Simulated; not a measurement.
## Collinear magnetic orders of EuZnGe

Wanted: the moments of EuZnGe and the energy of each order that was tried.

Main program and level: unnamed code; LDA with U = 6 eV on Eu f; plane-wave spin-polarised DFT, collinear, default PAW files, self-consistent single point.

Most raw output is cut from this account.

**1. Starting point**

Symmetry: P6_3mc, No. 186, hexagonal system. The conventional cell has a = 4.503 Å, b = 4.503 Å, c = 7.680 Å, α = 90.00°, β = 90.00°, γ = 120.00°. Eu has 6 Ge at 3.09 to 3.39 Å and 6 Zn at 3.12 to 3.35 Å nearest. Zn has 4 Ge at 2.64 to 3.40 Å and 6 Eu at 3.12 to 3.35 Å nearest. Nearest to Ge lie 4 Zn at 2.64 to 3.40 Å and 6 Eu at 3.09 to 3.39 Å. Farther neighbours are not listed.

Coordinates:

```cif
data_structure
_symmetry_space_group_name_H-M 'P6_3mc'
_symmetry_Int_Tables_number 186
_cell_length_a 4.5027
_cell_length_b 4.5027
_cell_length_c 7.6796
_cell_angle_alpha 90.000
_cell_angle_beta 90.000
_cell_angle_gamma 120.000
_cell_volume 134.84
loop_
_atom_site_label
_atom_site_type_symbol
_atom_site_symmetry_multiplicity
_atom_site_Wyckoff_symbol
_atom_site_fract_x
_atom_site_fract_y
_atom_site_fract_z
_atom_site_occupancy
Eu1 Eu 2 a 0.00000 0.00000 0.00270 1
Zn1 Zn 2 b 0.66667 0.33333 0.77748 1
Ge1 Ge 2 b 0.66667 0.33333 0.21982 1
```

**2. Run 1 (ferro ++)**

The first start has every moment pointing the same way.

File input.yaml:

```yaml
crystal:
  lattice:
    - [4.5026879163, 0.0, 0.0]
    - [-2.2513439581, 3.8994421208, 0.0]
    - [0.0, 0.0, 7.679618]
  atoms:
    - { symbol: Eu, position: [0.0, 0.0, 0.002695], spin: 7.0 }
    - { symbol: Eu, position: [0.0, 0.0, 0.502695], spin: 7.0 }
    - { symbol: Zn, position: [0.66666667, 0.33333333, 0.777479] }
    - { symbol: Zn, position: [0.33333333, 0.66666667, 0.277479] }
    - { symbol: Ge, position: [0.66666667, 0.33333333, 0.219825] }
    - { symbol: Ge, position: [0.33333333, 0.66666667, 0.719825] }
magnetization:
  spin_polarized: true
kpoints:
  mp_grid: { grid: [10, 10, 6] }
hamiltonian:
  xc: lda
  hubbard:
    sites: [{ species: Eu, l: f, u_eff: 6.0 }]
    projectors: ortho-atomic
scf:
  occupations: { method: fermi_dirac, width: 0.05 }
checkpoint:
  write: ground.run
  compress: false
  write_wavefunctions: false
  write_every: 100000
```

Launch:

```bash
$ dft run input.yaml --threads 4 --pin off --max-ram 8192MiB --backend cpu --events-out ev --progress --plain --runs-dir out
```

Run time: 62 s. Hardware: 4 threads of Arm Neoverse V2, shared host; peak memory 1.2 GiB; 3.9 min of CPU time.

Site moment by atom:

| atom | site moment (μB) |
| --- | --- |
| Eu1 | 6.88 |
| Eu2 | 6.88 |
| Zn3 | 0.00 |
| Zn4 | 0.00 |
| Ge5 | -0.03 |
| Ge6 | -0.03 |

The run ends ferromagnetic, with moments up to 6.88 μB.

**3. Start 2: antiferro +−**

Now an order with opposed moments, at the same cutoff and smearing.

input.yaml, as its differences from that of step 2:

```diff
@@ -7,3 +7,3 @@
     - { symbol: Eu, position: [0.0, 0.0, 0.002695], spin: 7.0 }
-    - { symbol: Eu, position: [0.0, 0.0, 0.502695], spin: 7.0 }
+    - { symbol: Eu, position: [0.0, 0.0, 0.502695], spin: -7.0 }
     - { symbol: Zn, position: [0.66666667, 0.33333333, 0.777479] }
```

Run time: 74 s. Hardware: 4 threads; peak memory 1.4 GiB.

Site moment by atom:

| atom | site moment (μB) |
| --- | --- |
| Eu1 | 6.88 |
| Eu2 | -6.88 |
| Zn3 | 0.01 |
| Zn4 | -0.01 |
| Ge5 | 0.00 |
| Ge6 | 0.00 |

The run ends antiferromagnetic, with moments up to 6.88 μB, 2.15 meV an atom above the first run in free energy.

**4. Order 3, typed as antiferro q=(0,0,1/2) +−+−**

Wavevectors q are in fractions of the reciprocal vectors of the first cell as typed.

This order needs a doubled cell of 12 atoms.

input.yaml, the sections that differ from step 3:

```yaml
crystal:
  lattice:
    - [4.5026879163, 0.0, 0.0]
    - [-2.2513439581, 3.8994421208, 0.0]
    - [0.0, 0.0, 15.359236]
  atoms:
    - { symbol: Eu, position: [0.0, 0.0, 0.0013475], spin: 7.0 }
    - { symbol: Eu, position: [0.0, 0.0, 0.5013475], spin: -7.0 }
    - { symbol: Eu, position: [0.0, 0.0, 0.2513475], spin: 7.0 }
    - { symbol: Eu, position: [0.0, 0.0, 0.7513475], spin: -7.0 }
    - { symbol: Zn, position: [0.66666667, 0.33333333, 0.3887395] }
    - { symbol: Zn, position: [0.66666667, 0.33333333, 0.8887395] }
    - { symbol: Zn, position: [0.33333333, 0.66666667, 0.1387395] }
    - { symbol: Zn, position: [0.33333333, 0.66666667, 0.6387395] }
    - { symbol: Ge, position: [0.66666667, 0.33333333, 0.1099125] }
    - { symbol: Ge, position: [0.66666667, 0.33333333, 0.6099125] }
    - { symbol: Ge, position: [0.33333333, 0.66666667, 0.3599125] }
    - { symbol: Ge, position: [0.33333333, 0.66666667, 0.8599125] }
kpoints:
  mp_grid: { grid: [10, 10, 3] }
# magnetization, hamiltonian, scf, checkpoint: as in step 3
```

Elapsed: 3.4 min, on 4 threads; peak memory 2.6 GiB; 13 min of CPU time.

Site moment by atom:

| atom | site moment (μB) |
| --- | --- |
| Eu1 | 6.89 |
| Eu2 | -6.89 |
| Eu3 | 6.88 |
| Eu4 | -6.88 |
| Zn5 | -0.01 |
| Zn6 | 0.01 |
| Zn7 | 0.00 |
| Zn8 | 0.00 |
| Ge9 | -0.02 |
| Ge10 | 0.02 |
| Ge11 | -0.01 |
| Ge12 | 0.01 |

The run ends antiferromagnetic, with moments up to 6.89 μB, 0.429 meV an atom above the first run in free energy.

**5. Start 4: antiferro q=(0,1/2,1/2) +−+−**

The cell is doubled to 12 atoms to hold this order.

This run holds the same structure in another cell (b 4.503 → 9.005 Å, c 15.359 → 8.902 Å, α 90.0 → 59.6°, β 90.0 → 104.6°).

input.yaml, the sections that differ from step 4:

```yaml
crystal:
  lattice:
    - [4.5026879163, 0.0, 0.0]
    - [-4.5026879162, 7.7988842416, 0.0]
    - [-2.2513439581, 3.8994421208, 7.679618]
  atoms:
    - { symbol: Eu, position: [0.0, 0.9986525, 0.002695], spin: 7.0 }
    - { symbol: Eu, position: [0.0, 0.4986525, 0.002695], spin: -7.0 }
    - { symbol: Eu, position: [0.0, 0.7486525, 0.502695], spin: 7.0 }
    - { symbol: Eu, position: [0.0, 0.2486525, 0.502695], spin: -7.0 }
    - { symbol: Zn, position: [0.66666667, 0.777927165, 0.777479] }
    - { symbol: Zn, position: [0.66666667, 0.277927165, 0.777479] }
    - { symbol: Zn, position: [0.33333333, 0.194593835, 0.277479] }
    - { symbol: Zn, position: [0.33333333, 0.694593835, 0.277479] }
    - { symbol: Ge, position: [0.66666667, 0.056754165, 0.219825] }
    - { symbol: Ge, position: [0.66666667, 0.556754165, 0.219825] }
    - { symbol: Ge, position: [0.33333333, 0.973420835, 0.719825] }
    - { symbol: Ge, position: [0.33333333, 0.473420835, 0.719825] }
kpoints:
  mp_grid: { grid: [9, 9, 9] }
# magnetization, hamiltonian, scf, checkpoint: as in step 4
```

It took 5 min on 4 threads; peak memory 7.2 GiB.

Residual by cycle:

cycle, log10 residual and a bar from the least value:
```
        1        1.3 ##############################
        2        0.7 ############################
        3        0.1 #########################
        4       -1.0 #####################
        5       -1.4 ###################
        6       -1.6 ###################
        8       -2.5 ###############
        9       -3.3 ############
       10       -3.9 #########
       11       -4.2 ########
       12       -5.3 ####
       13       -6.3
```

The run was cut off at its time limit.

After 13 cycles the residual stands at 5.4e-7.

**6. Order 5, typed as antiferro q=(0,1/2,0) +−−+**

The cell is doubled to 12 atoms to hold this order.

This run holds the same structure in another cell (b 4.503 → 9.005 Å, c 15.359 → 7.680 Å).

input.yaml, the sections that differ from step 5:

```yaml
crystal:
  lattice:
    - [4.5026879163, 0.0, 0.0]
    - [-4.5026879162, 7.7988842416, 0.0]
    - [0.0, 0.0, 7.679618]
  atoms:
    - { symbol: Eu, position: [0.0, 0.0, 0.002695], spin: 7.0 }
    - { symbol: Eu, position: [0.0, 0.5, 0.002695], spin: -7.0 }
    - { symbol: Eu, position: [0.0, 0.0, 0.502695], spin: -7.0 }
    - { symbol: Eu, position: [0.0, 0.5, 0.502695], spin: 7.0 }
    - { symbol: Zn, position: [0.66666667, 0.166666665, 0.777479] }
    - { symbol: Zn, position: [0.66666667, 0.666666665, 0.777479] }
    - { symbol: Zn, position: [0.33333333, 0.333333335, 0.277479] }
    - { symbol: Zn, position: [0.33333333, 0.833333335, 0.277479] }
    - { symbol: Ge, position: [0.66666667, 0.166666665, 0.219825] }
    - { symbol: Ge, position: [0.66666667, 0.666666665, 0.219825] }
    - { symbol: Ge, position: [0.33333333, 0.333333335, 0.719825] }
    - { symbol: Ge, position: [0.33333333, 0.833333335, 0.719825] }
kpoints:
  mp_grid: { grid: [10, 5, 6] }
# magnetization, hamiltonian, scf, checkpoint: as in step 5
```

The job ended after 4.9 min (4 threads; peak memory 4.2 GiB).

The run was cut off at its time limit.

The program's message: “Error: SIGTERM received: cancelled by the caller after 1 completed SCF iterations”

**7. Order 6, typed as antiferro q=(0,1/2,0) +−+−**

This order needs a doubled cell of 12 atoms.

This run holds the same structure in another cell (b 4.503 → 9.005 Å, c 15.359 → 7.680 Å).

input.yaml, as its differences from that of step 6:

```diff
@@ -8,4 +8,4 @@
     - { symbol: Eu, position: [0.0, 0.5, 0.002695], spin: -7.0 }
-    - { symbol: Eu, position: [0.0, 0.0, 0.502695], spin: -7.0 }
-    - { symbol: Eu, position: [0.0, 0.5, 0.502695], spin: 7.0 }
+    - { symbol: Eu, position: [0.0, 0.0, 0.502695], spin: 7.0 }
+    - { symbol: Eu, position: [0.0, 0.5, 0.502695], spin: -7.0 }
     - { symbol: Zn, position: [0.66666667, 0.166666665, 0.777479] }
```

Run time: 5 min. Hardware: 4 threads; peak memory 4.2 GiB.

The run was cut off at its time limit.

The program's message: “Error: SIGTERM received: cancelled by the caller after 4 completed SCF iterations”

**8. Ranking**

Lowest of the starts tried; no proof of the ground state. Ranking, by row:

| typed order | final state | order kept | energy over the lowest (meV an atom) | energy (meV a magnetic atom) | largest moment (μB) | net moment (μB a cell) | atoms |
| --- | --- | --- | --- | --- | --- | --- | --- |
| ferro ++ | ferromagnetic | yes | 0 | 0 | 6.879 | 14.05 | 6 |
| antiferro q=(0,0,1/2) +-+- | antiferromagnetic | yes | 0.429 | 1.288 | 6.886 | 0 | 12 |
| antiferro +- | antiferromagnetic | yes | 2.146 | 6.437 | 6.88 | 0 | 6 |

**9. Check by the couplings**

Couplings from a run on the lowest state (constrained moments), the nearest shells, then any above a tenth of the largest J:

| pair | distance (Å) | mean J (meV) | range within the shell (meV) |
| --- | --- | --- | --- |
| Eu–Eu | 3.84 | 0.967 | 0 |
| Eu–Eu | 4.50 | 0.0420 | 0 |
| Eu–Eu | 5.92 | 0.117 | 0 |
| Eu–Eu | 7.68 | 0.0649 | 0 |
| Eu–Eu | 7.80 | -0.0543 | 0 |
| Eu–Eu | 8.69 | 0.00638 | 0.063 |
| Eu–Eu | 8.90 | -0.0481 | 0 |
| Eu–Eu | 9.01 | 0.0176 | 0 |

With E = −Σ J e·e over ordered pairs, summed pair by pair out to 11.84 Å, the orders cost (meV a magnetic atom):

| typed order | self-consistent | from the couplings |
| --- | --- | --- |
| ferro ++ | 0.0 | 0.0 |
| antiferro q=(0,0,1/2) +-+- | 1.3 | 2.0 |
| antiferro +- | 6.4 | 7.2 |

**10. What came out**

```yaml
lowest_state_found: ferromagnetic (typed ferro ++)
largest_site_moment_in_that_state: 6.88 μB
net_moment_a_cell_in_that_state: 14.1 μB
next_state: antiferromagnetic, 1.29 meV a magnetic atom higher
```

In words: Of the runs that finished, the ferromagnetic state from the start «ferro ++» lies lowest, with moments up to 6.88 μB, 1.3 meV a magnetic atom below the next, an antiferromagnetic state. The two lowest states lie so close that the mesh, the functional or spin–orbit coupling could swap them. The moments on Eu change by no more than 1 % between the orders, so they keep their size. A coupling run on the lowest state with moments reads a negative rotation (-1.1 meV a cell at q = (0.00, 0.00, 0.17) of its cell, a point of a coarse mesh), so another order, collinear or not, may lie lower; for orders in the ranking the self-consistent energies outweigh this reading. The couplings rank the orders as the self-consistent runs do; the largest miss is 0.754 meV, on an order at 6.44 meV. Not in the ranking, since the run did not finish: «antiferro q=(0,1/2,1/2) +−+−», «antiferro q=(0,1/2,0) +−−+» and «antiferro q=(0,1/2,0) +−+−».

To bear in mind: Only free energies at a smearing of 0.05 eV are compared; with states at the Fermi level the differences shift at zero width. Only 3 distinct collinear end states were compared; further patterns, canted and longer-period orders are not in the ranking. The cell is a computed entry of a database, at its computed volume; whether it is the phase that this substance takes at low temperature was not checked, so the results belong to this structure alone. The 4f shell is half filled, so it carries no orbital moment to first order.

[Logs and program files are shortened in this print: banners, set-up blocks, solver, clock and traceback lines can be left out without a mark of their own.]

[Logs are printed without paths, hosts, clocks, repeated set-up lines and the standing remarks that a program may print on its own settings, such as how far it seeks lower states.]

[Hosts, paths, dates, database ids (printed as entryN), source tags and the programs' standing remarks are cut or masked in the printed files.]

[Where a cell is said to come from a database of computed structures, the database is the Materials Project.]
